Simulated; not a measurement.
# The vacancy V_S in ZnS (F-43m) at charge 0

One charge state (0) of a vacancy in ZnS (F-43m), run in a cell of 36 host atoms with 1 S taken out.

Method: plane-wave PAW DFT, r2SCAN; relaxation and single points of a defect supercell.

### Step 1. Set-up

The cell holds 35 atoms: 18 Zn and 17 S. Its edges and angles: a = 7.623 Å, b = 11.435 Å, c = 11.435 Å, α = 60.0°, β = 60.0°, γ = 60.0°. It derives from ZnS (space group F-43m). Nearest the centre at fractional (0.375, 0.583, 0.583): Zn34 at 2.33 Å, Zn16 at 2.33 Å, Zn28 at 2.33 Å, Zn32 at 2.33 Å, S15 at 3.81 Å, S33 at 3.81 Å, S11 at 3.81 Å, S27 at 3.81 Å.

Known beforehand: the electronic dielectric constant, 6.09, and the static one, 9.21, computed on the host (DFPT, PBEsol, on the r2SCAN cell), and a cell off the functional's own equilibrium shifts the ionic part.

The cell's shortest repeat is 7.6 Å.

### Step 2. Geometry, r2SCAN

Each atom starts 0.05 Å or so off its site in a random direction: a symmetric start keeps its symmetry, and would miss off-centre moves and Jahn–Teller distortions. Forces are taken at one point at (¼, ¼, ¼).

File q0.relax/input.yaml:

```yaml
crystal:
  lattice:
    - [0.0, 5.39032245, 5.39032245]
    - [8.08548368, 0.0, 8.08548368]
    - [8.08548368, 8.08548368, 0.0]
  atoms:
    - { symbol: Zn, position: [0.0, 0.0, 0.0] }
    - { symbol: S, position: [0.375, 0.25, 0.25] }
    - { symbol: Zn, position: [0.0, 0.0, 0.33333333] }
    - { symbol: S, position: [0.375, 0.25, 0.58333333] }
    - { symbol: Zn, position: [0.0, 0.0, 0.66666667] }
    - { symbol: S, position: [0.375, 0.25, 0.91666667] }
    - { symbol: Zn, position: [0.0, 0.33333333, 0.0] }
    - { symbol: S, position: [0.375, 0.58333333, 0.25] }
    - { symbol: Zn, position: [0.0, 0.33333333, 0.33333333] }
    - { symbol: Zn, position: [0.0, 0.33333333, 0.66666667] }
    - { symbol: S, position: [0.375, 0.58333333, 0.91666667] }
    - { symbol: Zn, position: [0.0, 0.66666667, 0.0] }
    - { symbol: S, position: [0.375, 0.91666667, 0.25] }
    - { symbol: Zn, position: [0.0, 0.66666667, 0.33333333] }
    - { symbol: S, position: [0.375, 0.91666667, 0.58333333] }
    - { symbol: Zn, position: [0.0, 0.66666667, 0.66666667] }
    - { symbol: S, position: [0.375, 0.91666667, 0.91666667] }
    - { symbol: Zn, position: [0.5, 0.0, 0.0] }
    - { symbol: S, position: [0.875, 0.25, 0.25] }
    - { symbol: Zn, position: [0.5, 0.0, 0.33333333] }
    - { symbol: S, position: [0.875, 0.25, 0.58333333] }
    - { symbol: Zn, position: [0.5, 0.0, 0.66666667] }
    - { symbol: S, position: [0.875, 0.25, 0.91666667] }
    - { symbol: Zn, position: [0.5, 0.33333333, 0.0] }
    - { symbol: S, position: [0.875, 0.58333333, 0.25] }
    - { symbol: Zn, position: [0.5, 0.33333333, 0.33333333] }
    - { symbol: S, position: [0.875, 0.58333333, 0.58333333] }
    - { symbol: Zn, position: [0.5, 0.33333333, 0.66666667] }
    - { symbol: S, position: [0.875, 0.58333333, 0.91666667] }
    - { symbol: Zn, position: [0.5, 0.66666667, 0.0] }
    - { symbol: S, position: [0.875, 0.91666667, 0.25] }
    - { symbol: Zn, position: [0.5, 0.66666667, 0.33333333] }
    - { symbol: S, position: [0.875, 0.91666667, 0.58333333] }
    - { symbol: Zn, position: [0.5, 0.66666667, 0.66666667] }
    - { symbol: S, position: [0.875, 0.91666667, 0.91666667] }
  host:
    repeats: [2, 3, 3]
    atoms:
      - { symbol: Zn, position: [0.0, 0.0, 0.0] }
      - { symbol: S, position: [0.75, 0.75, 0.75] }
basis:
  ecutwfc: 500
  xc_grid: 2
hamiltonian:
  xc: r2scan
  pseudopotentials: { kind: paw, paw: { folder: soft_1 } }
kpoints:
  mp_grid: { grid: [1, 1, 1], shift: [0.25, 0.25, 0.25] }
scf:
  occupations: { method: fixed }
  max_iter: 60
output:
  forces: true
  charged_corrections:
    epsilon: 6.09
    static_epsilon: 9.21
    defect_position: [0.375, 0.583333, 0.583333]
relax:
  f_tol: 0.02
  max_steps: 80
  random_displacement: { amplitude: 0.05, seed: 4253 }
checkpoint:
  write: "../q0.relax.run"
  compress: false
  write_wavefunctions: true
  write_every: 100000
```

Run with:

```console
$ dft run input.yaml --threads 4 --pin off --max-ram 7536MiB --backend cpu --events-out ev --progress --plain --runs-dir out
```

Numbers of over 12 decimals in the logs are rounded to 6 here.

Output:

```text
[... repeated set-up lines and file paths are left out, and long positions are rounded to six places ...]
Engine: dft, aarch64-unknown-linux-gnu
Pseudopotentials: kind: paw
Pseudopotential: Zn, paw, valence charge 12, recommended cutoff 500 eV (meta_gga), soft_1/Zn.paw
Pseudopotential: S, paw, valence charge 6, recommended cutoff 500 eV (meta_gga), soft_1/S.paw
Functional definition: r2SCAN
  parameter k0 = 0.174
  parameter k1 = 0.065
  parameter a1 = 4.9479
  exchange = r2scan_x(k0 = k0, k1 = k1, a1 = a1)
  correlation = r2scan_c
Crystal: 35 atoms, lattice volume = 704.785 Å³
Basis set: ecut = 500 eV, 17901 PW (Γ), exchange–correlation on 120×180×180 points (8 copies of the dense FFT grid, shifted against one another)
Bands: 194, of which v1, the nominal top of the filled ones, is band 159 counted from 1 (158 counted from 0)
Symmetry: 1 space group operations
k-points: 1
Non-local potential: Zn, projectors of the file, l = 0: 2, l = 1: 2, l = 2: 3, l = 3: 1
Non-local potential: S, projectors of the file, l = 0: 2, l = 1: 2, l = 2: 1
PAW form: soft (Blöchl's): semilocal exchange-correlation on the pseudo side does not see the compensation charge
PAW frozen core: Zn, regenerated for the run's functional (the file was generated under x = pbe(κ = 0.804, μ = 0.219515), c = pbe(β = 0.066725))
PAW frozen core: S, regenerated for the run's functional (the file was generated under x = pbe(κ = 0.804, μ = 0.219515), c = pbe(β = 0.066725))
PAW one-centre angular grid: Zn, 590 points (default); XC on 160 Gauss nodes
PAW one-centre angular grid: S, 302 points (default); XC on 160 Gauss nodes
Initial density: superposition of atomic densities (chi_scale 0.1, normalization cell, long waves kept (reshape's long-wave potential 0.16 eV rms))
Initial wavefunctions: pseudopotential atomic-orbital guess
Functional: x = r2scan, c = r2scan; τ floored in thin density (d = 2e-4 eV/Å³)
SCF iter   1: F=—  HF=-75292.135172 eV  |F-HF|=—  |Δ(HF+E_count)|=         —  Δρ=5.18e-2  dr2=1.02e1  dr2_τ=2.34e-1  ethr=3.10e-3  ⟨swp⟩=5.0  Hψ=710  notcnv=0  defer=31
preconditioner: auto → Resta (q_TF=auto, 2.389 Å⁻¹)  ε∞=5.5  [insulator: Δε(μ)=2.258 eV  Ē_g=11.784 eV  n_scr=166 (ndim 8)  ℏωp=24.9 eV  f_vac=0.004  ε∞_Penn≈5.5]
SCF iter   2: F=—  HF=-75291.257790 eV  |F-HF|=—  |Δ(HF+E_count)|=   8.77e-1  Δρ=1.77e-2  dr2=1.85e0  dr2_τ=2.57e-2  ethr=3.10e-3  ⟨swp⟩=2.0  Hψ=358  notcnv=0  defer=31
SCF iter   3: F=—  HF=-75291.375596 eV  |F-HF|=—  |Δ(HF+E_count)|=   1.18e-1  Δρ=1.26e-2  dr2=7.69e-1  dr2_τ=7.27e-3  ethr=5.82e-4  ⟨swp⟩=2.0  Hψ=307  notcnv=0  defer=33
SCF iter   4: F=—  HF=-75291.375780 eV  |F-HF|=—  |Δ(HF+E_count)|=   1.83e-4  Δρ=3.50e-3  dr2=6.66e-2  dr2_τ=6.15e-4  ethr=2.42e-4  ⟨swp⟩=3.0  Hψ=358  notcnv=0  defer=33
SCF iter   5: F=—  HF=-75291.385150 eV  |F-HF|=—  |Δ(HF+E_count)|=   9.37e-3  Δρ=1.03e-3  dr2=4.91e-3  dr2_τ=1.41e-4  ethr=2.10e-5  ⟨swp⟩=3.0  Hψ=309  notcnv=0  defer=33
SCF iter   6: F=—  HF=-75291.385500 eV  |F-HF|=—  |Δ(HF+E_count)|=   3.49e-4  Δρ=5.73e-4  dr2=1.50e-3  dr2_τ=1.19e-5  ethr=1.54e-6  ⟨swp⟩=2.0  Hψ=338  notcnv=0  defer=33
SCF iter   7: F=—  HF=-75291.385559 eV  |F-HF|=—  |Δ(HF+E_count)|=   5.92e-5  Δρ=2.40e-4  dr2=3.53e-4  dr2_τ=4.86e-6  ethr=4.71e-7  ⟨swp⟩=2.0  Hψ=307  notcnv=0  defer=33
SCF iter   8: F=—  HF=-75291.385483 eV  |F-HF|=—  |Δ(HF+E_count)|=   7.58e-5  Δρ=6.43e-5  dr2=2.42e-5  dr2_τ=1.96e-7  ethr=1.11e-7  ⟨swp⟩=2.0  Hψ=305  notcnv=0  defer=33
SCF iter   9: F=-75291.385485 eV  HF=-75291.385488 eV  |F-HF|=2.84e-6  |Δ(HF+E_count)|=   4.72e-6  Δρ=2.53e-5  dr2=2.90e-6  dr2_τ=4.47e-8  ethr=3.14e-9  ⟨swp⟩=5.0  Hψ=775  notcnv=0
SCF 1 converged in 9 iterations: F = -75291.385485 eV  dr2 = 2.90e-6
  greatest PAW one-centre occupation: 0.984 electrons in one spin orbital (limit 2), on the Zn atom at site 31 (counted from 0), in its partial waves of l = 2
relax step   1: F+E_penalty+E_count = -75291.38548491 eV  Δ(F+E_penalty+E_count) = +0.000e0 eV  max|allowed force component| = 6.973e-1 eV/Å  Δτ_max = 0.0000 Å  (9 SCF iters, dr2 threshold 1.00e-5 eV, accepted)
[... the SCF cycles and remarks between the steps are left out from here to the last step ...]
relax step   2: F+E_penalty+E_count = -75291.89186081 eV  Δ(F+E_penalty+E_count) = -5.064e-1 eV  max|allowed force component| = 3.754e-1 eV/Å  Δτ_max = 0.1685 Å  (7 SCF iters, dr2 threshold 3.04e-5 eV, accepted)
relax step   3: F+E_penalty+E_count = -75292.04476464 eV  Δ(F+E_penalty+E_count) = -1.529e-1 eV  max|allowed force component| = 1.240e-1 eV/Å  Δτ_max = 0.1385 Å  (7 SCF iters, dr2 threshold 8.81e-6 eV, accepted)
relax step   4: F+E_penalty+E_count = -75292.05662760 eV  Δ(F+E_penalty+E_count) = -1.186e-2 eV  max|allowed force component| = 7.297e-2 eV/Å  Δτ_max = 0.0277 Å  (7 SCF iters, dr2 threshold 1.68e-6 eV, accepted)
relax step   5: F+E_penalty+E_count = -75292.06791944 eV  Δ(F+E_penalty+E_count) = -1.129e-2 eV  max|allowed force component| = 9.311e-2 eV/Å  Δτ_max = 0.0747 Å  (7 SCF iters, dr2 threshold 5.81e-7 eV, accepted)
relax step   6: F+E_penalty+E_count = -75292.09274852 eV  Δ(F+E_penalty+E_count) = -2.483e-2 eV  max|allowed force component| = 2.072e-1 eV/Å  Δτ_max = 0.1953 Å  (8 SCF iters, dr2 threshold 3.00e-6 eV, accepted)
relax step   7: F+E_penalty+E_count = -75292.13006223 eV  Δ(F+E_penalty+E_count) = -3.731e-2 eV  max|allowed force component| = 2.225e-1 eV/Å  Δτ_max = 0.1940 Å  (6 SCF iters, dr2 threshold 4.29e-5 eV, accepted)
relax step   8: F+E_penalty+E_count = -75292.15717425 eV  Δ(F+E_penalty+E_count) = -2.711e-2 eV  max|allowed force component| = 1.072e-1 eV/Å  Δτ_max = 0.1936 Å  (6 SCF iters, dr2 threshold 4.95e-5 eV, accepted)
relax step   9: F+E_penalty+E_count = -75292.16737038 eV  Δ(F+E_penalty+E_count) = -1.020e-2 eV  max|allowed force component| = 5.054e-2 eV/Å  Δτ_max = 0.0873 Å  (7 SCF iters, dr2 threshold 2.66e-6 eV, accepted)
relax step  10: F+E_penalty+E_count = -75292.16949744 eV  Δ(F+E_penalty+E_count) = -2.127e-3 eV  max|allowed force component| = 1.412e-2 eV/Å  Δτ_max = 0.0206 Å  (6 SCF iters, dr2 threshold 5.68e-7 eV, accepted)
iter 1 solved again at ethr=8.83e-11 eV; its pass at ethr=3.10e-3 eV (dr2=2.81e-7 eV) is discarded
SCF iter   1: F=—  HF=-75292.169497 eV  |F-HF|=—  |Δ(HF+E_count)|=         —  Δρ=5.83e-6  dr2=2.81e-7  dr2_τ=4.94e-9  ethr=8.83e-11  ⟨swp⟩=1.0  Hψ=492  notcnv=0  defer=31
SCF iter   2: F=—  HF=-75292.169497 eV  |F-HF|=—  |Δ(HF+E_count)|=   5.83e-8  Δρ=3.34e-6  dr2=1.29e-7  dr2_τ=8.69e-10  ethr=8.83e-11  ⟨swp⟩=2.0  Hψ=304  notcnv=0  defer=31
SCF iter   3: F=-75292.169497 eV  HF=-75292.169498 eV  |F-HF|=5.43e-8  |Δ(HF+E_count)|=   6.00e-8  Δρ=3.20e-6  dr2=5.18e-8  dr2_τ=5.36e-10  ethr=3.14e-11  ⟨swp⟩=5.0  Hψ=663  notcnv=0
SCF 11 converged in 3 iterations: F = -75292.169497 eV  dr2 = 5.18e-8
relax step  11: F+E_penalty+E_count = -75292.16949747 eV  Δ(F+E_penalty+E_count) = -3.124e-8 eV  max|allowed force component| = 1.410e-2 eV/Å  Δτ_max = 0.0000 Å  (3 SCF iters, accepted)
NSCF: frozen V_eff on 1 k-points
the band table was solved once a step of the walk had ended and its energy, with any forces and stress, was formed, with the checks that follow a solve (983 applications of the Hamiltonian). They found nothing against the state; [...]
iter 1 solved again at ethr=1.63e-11 eV; its pass at ethr=3.10e-3 eV (dr2=5.17e-8 eV) is discarded
SCF iter   1: F=—  HF=-75292.169498 eV  |F-HF|=—  |Δ(HF+E_count)|=         —  Δρ=3.20e-6  dr2=5.18e-8  dr2_τ=5.36e-10  ethr=1.63e-11  ⟨swp⟩=1.0  Hψ=542  notcnv=0
SCF iter   2: F=-75292.169498 eV  HF=-75292.169498 eV  |F-HF|=4.98e-9  |Δ(HF+E_count)|=   1.19e-8  Δρ=1.23e-6  dr2=1.53e-8  dr2_τ=2.18e-10  ethr=1.63e-11  ⟨swp⟩=5.0  Hψ=662  notcnv=0
SCF 12 converged in 2 iterations: F = -75292.169498 eV  dr2 = 1.53e-8
NSCF: frozen V_eff on 1 k-points
the band table was solved once a step of the walk had ended and its energy, with any forces and stress, was formed, with the checks that follow a solve (663 applications of the Hamiltonian). They found nothing against the state; [...]
SCF converged after 2 iterations
Free energy (F): -75292.169498 eV
Harris-Foulkes:  -75292.169498 eV  (|F-HF|=4.98e-9)
Internal energy: -75292.169498 eV  (E = F + TS)
E sigma→0 (E₀):  -75292.169498 eV
Fermi energy:    5.158457 eV
--- Per-component energies (eV) ---
  E_band       = -105.373227
  E_kinetic    = 4410.730769
  E_local      = -40938.039937  (includes V_loc(G=0)·N_el)
  E_nonlocal   = 15460.175632
  E_hartree    = 15647.640425
  E_xc         = -2677.746251
  E_vxc        = -2426.515466  (∫ρ·V_xc dr)
  E_paw        = -44983.083988  (= ΣΔE_a)
  E_vpaw       = -8024.992111  (= ΣTr[D̂ρ^β])
  E_aug_tail   = 0.001285  (compensation charges beyond the density's cutoff)
  E_vtau       = 117.991618  (kinetic-family band-sum trace: ∫τ·v_τ [+ j·A + Jᵃ·Aᵃ] dr)
  E_ewald      = -22206.694295
  E_core_change = -5.153138  (= ΣΔE_core)
  E_smearing   = -0.000000  (= −TS)
  E_closure    = -0.000000  (closes the sum)
  Σ components = -75292.169498   (vs F -75292.169498, Δ=0.00e0)
--- Forces (eV/Å), atoms counted from 1 ---
  atom   1  Zn    -0.00070545    -0.00181684     0.00097871
  atom   2  S      0.00235517     0.00006165     0.00087942
  atom   3  Zn    -0.00117652     0.00209230    -0.00187491
  atom   4  S      0.00454814    -0.00276533     0.01127123
  atom   5  Zn     0.00006365     0.00394146    -0.00158518
  atom   6  S      0.00132255    -0.00290717     0.00240293
  atom   7  Zn    -0.00415074    -0.00060804    -0.00107570
  atom   8  S      0.00554769     0.00371090    -0.00301403
  atom   9  Zn    -0.00151950     0.00168669    -0.00328155
  atom  10  Zn    -0.00186056     0.00409935    -0.00219443
  atom  11  S      0.00050474     0.00441281    -0.00192930
  atom  12  Zn    -0.00045039    -0.00214010     0.00234544
  atom  13  S      0.00685509    -0.00290599     0.00041851
  atom  14  Zn    -0.00148276     0.00033537     0.00327250
  atom  15  S     -0.00023155    -0.00033112     0.00377589
  atom  16  Zn     0.01162001    -0.00477148    -0.01085093
  atom  17  S     -0.00093517     0.00237533     0.00171565
  atom  18  Zn    -0.00649906    -0.00159877     0.00042612
  atom  19  S      0.00166385     0.00087879     0.00003127
  atom  20  Zn     0.00161637     0.00108388    -0.00005112
  atom  21  S      0.00395590    -0.00688624     0.00415431
  atom  22  Zn    -0.00113696     0.00309844    -0.00862439
  atom  23  S      0.00078100    -0.00230389    -0.00006659
  atom  24  Zn     0.00061915     0.00312472     0.00052693
  atom  25  S     -0.00378465     0.00919437     0.00535936
  atom  26  Zn    -0.00116203    -0.00113168    -0.00356426
  atom  27  S     -0.00653519     0.00051344     0.00016417
  atom  28  Zn    -0.00769969     0.01038258    -0.01409193
  atom  29  S      0.00069782     0.00110665    -0.00061603
  atom  30  Zn    -0.00000924    -0.00564065     0.00193647
  atom  31  S      0.00045681     0.00032811    -0.00358745
  atom  32  Zn    -0.01109962    -0.01382059     0.01196705
  atom  33  S     -0.00211533    -0.00303071     0.00515276
  atom  34  Zn     0.00621809     0.00084385     0.00201197
  atom  35  S      0.00419994    -0.00016668    -0.00184588
  max |Σ_I F_I| component: 5.37e-4 eV/Å
--- Band table (eV) ---
  k-point 0: bands = ["-8.2173", "-7.6969", "-7.6427", "-7.6221", [... 186 left out ...] "12.2651", "12.3405", "12.3833", "12.4831"]
--- Relaxed structure (11 steps of the walk, 11 accepted, 0 SCFs on fresh bases) ---
  F+E_penalty+E_count = -75292.16949747 eV   max|allowed force component| = 1.410e-2 eV/Å
  atoms:
    - { symbol: Zn, position: [0.001397, 0.000351, -0.000843] }
    - { symbol: S, position: [0.368074, 0.250708, 0.249422] }
    - { symbol: Zn, position: [-0.000283, 0.000217, 0.333848] }
    - { symbol: S, position: [0.375646, 0.251607, 0.582575] }
    - { symbol: Zn, position: [-0.014641, 0.005756, 0.666665] }
    - { symbol: S, position: [0.374239, 0.256576, 0.907784] }
    - { symbol: Zn, position: [-0.000395, 0.335315, -0.001139] }
    - { symbol: S, position: [0.375595, 0.583862, 0.250467] }
    - { symbol: Zn, position: [-0.008571, 0.335968, 0.334392] }
    - { symbol: Zn, position: [-0.002201, 0.330183, 0.664529] }
    - { symbol: S, position: [0.367693, 0.585122, 0.922026] }
    - { symbol: Zn, position: [-0.014938, 0.667890, 0.004795] }
    - { symbol: S, position: [0.374265, 0.908695, 0.255562] }
    - { symbol: Zn, position: [-0.002277, 0.665725, 0.328746] }
    - { symbol: S, position: [0.367809, 0.923191, 0.583811] }
    - { symbol: Zn, position: [0.097740, 0.638930, 0.637156] }
    - { symbol: S, position: [0.377947, 0.916754, 0.915506] }
    - { symbol: Zn, position: [0.496360, 0.002567, 0.001682] }
    - { symbol: S, position: [0.871918, 0.250015, 0.248661] }
    - { symbol: Zn, position: [0.499009, -0.000326, 0.331309] }
    - { symbol: S, position: [0.849737, 0.259313, 0.584536] }
    - { symbol: Zn, position: [0.515812, -0.001660, 0.664423] }
    - { symbol: S, position: [0.873803, 0.250764, 0.915484] }
    - { symbol: Zn, position: [0.499022, 0.332697, -0.001603] }
    - { symbol: S, position: [0.848650, 0.585924, 0.258422] }
    - { symbol: Zn, position: [0.496330, 0.333398, 0.331973] }
    - { symbol: S, position: [0.883460, 0.582326, 0.580996] }
    - { symbol: Zn, position: [0.463245, 0.374278, 0.651412] }
    - { symbol: S, position: [0.893334, 0.584361, 0.901431] }
    - { symbol: Zn, position: [0.515936, 0.665662, -0.002881] }
    - { symbol: S, position: [0.873770, 0.916746, 0.249492] }
    - { symbol: Zn, position: [0.461744, 0.652202, 0.374644] }
    - { symbol: S, position: [0.893095, 0.902863, 0.583031] }
    - { symbol: Zn, position: [0.524789, 0.683151, 0.681976] }
    - { symbol: S, position: [0.872036, 0.918352, 0.917124] }
```

It took 2.2 min on 4 threads of Arm Neoverse V1, shared host; peak memory 1.5 GiB; 8.5 min of CPU time.

Relaxation path:

```csv
step,energy less that of the first step (eV),largest force component (eV/Å)
1,0.0000,0.6973
2,-0.5064,0.3754
3,-0.6593,0.1240
4,-0.6711,0.0730
5,-0.6824,0.0931
6,-0.7073,0.2072
7,-0.7446,0.2225
8,-0.7717,0.1072
9,-0.7819,0.0505
10,-0.7840,0.0141
11,-0.7840,0.0141
```

The atoms that moved most (Å, from the sites as typed, ahead of the random displacement, the mean shift of all atoms taken out):

```csv
atom,dx,dy,dz,length
Zn16,-0.468,0.291,0.296,0.626
Zn34,0.252,0.260,0.260,0.446
Zn32,0.212,0.131,-0.330,0.413
Zn28,0.202,-0.318,0.126,0.398
S25,0.084,-0.071,-0.128,0.168
S21,0.080,-0.123,-0.068,0.162
S29,-0.120,-0.021,0.100,0.158
S33,-0.119,0.098,-0.021,0.156
```

The relaxed structure:

```xyz
35
Lattice="0.0000 5.3903 5.3903 8.0855 0.0000 8.0855 8.0855 8.0855 0.0000" Properties=species:S:1:pos:R:3 pbc="T T T"
Zn   -0.0040    0.0007    0.0104
S     4.0438    4.0007    4.0111
Zn    2.7011    2.6978    0.0002
S     6.7448    6.7353    4.0592
Zn    5.4368    5.3114   -0.0324
S     9.4144    9.3571    4.0918
Zn    2.7020   -0.0113    2.7091
S     6.7459    4.0497    6.7454
Zn    5.4202    2.6575    2.6703
Zn    8.0427    5.3612    2.6578
S    12.1860    9.4370    6.7130
Zn    5.4390   -0.0417    5.3197
S     9.4136    4.0838    9.3647
Zn    8.0408    2.6458    5.3704
S    12.1848    6.7030    9.4471
Zn   10.3178    5.6786    5.6929
S    14.8147    9.4396    9.4497
Zn    0.0344    2.6891    2.6963
S     4.0320    6.7105    6.7214
Zn    2.6762    5.3686    2.6872
S     6.8229    9.3066    6.6770
Zn    5.3588    8.1526    2.7670
S     9.4297   12.1122    6.7376
Zn    2.6771    2.6769    5.3799
S     6.8269    6.6640    9.3120
Zn    5.3798    5.3595    5.3711
S     9.4060    9.4598    9.4705
Zn    8.2932    7.7640    5.5233
S    12.0133   12.1039    9.5402
Zn    5.3589    2.7578    8.1633
S     9.4296    6.7272   12.1222
Zn    8.3026    5.5181    7.7623
S    12.0142    9.5282   12.1142
Zn   11.0377    8.3429    8.3524
S    14.8407   12.1159   12.1259
```

The largest force component ends at 0.0141 eV/Å, within the tolerance of 0.02 eV/Å. The energy fell by 0.78 eV, counted from the randomly displaced start.

Neighbours of the ideal centre at the end:

```csv
atom,distance (Å)
Zn16,1.731
Zn32,1.953
Zn28,1.956
Zn34,2.785
S29,3.655
S21,3.663
S33,3.664
S25,3.664
S6,3.723
```

(Part 1 of 2 ends here.)

[Logs are printed without paths, hosts, clocks, repeated set-up lines and the standing remarks that a program may print on its own settings, such as how far it seeks lower states.]

[Hosts, paths, dates, database ids (printed as entryN), source tags and the programs' standing remarks are cut or masked in the printed files.]

[A defect's name tells the site on which it was built; relaxed atoms can leave that site.]

[For some hosts the program warned that the k-mesh of the response run may be too coarse for force constants and the static dielectric constant; such warnings are not shown here.]
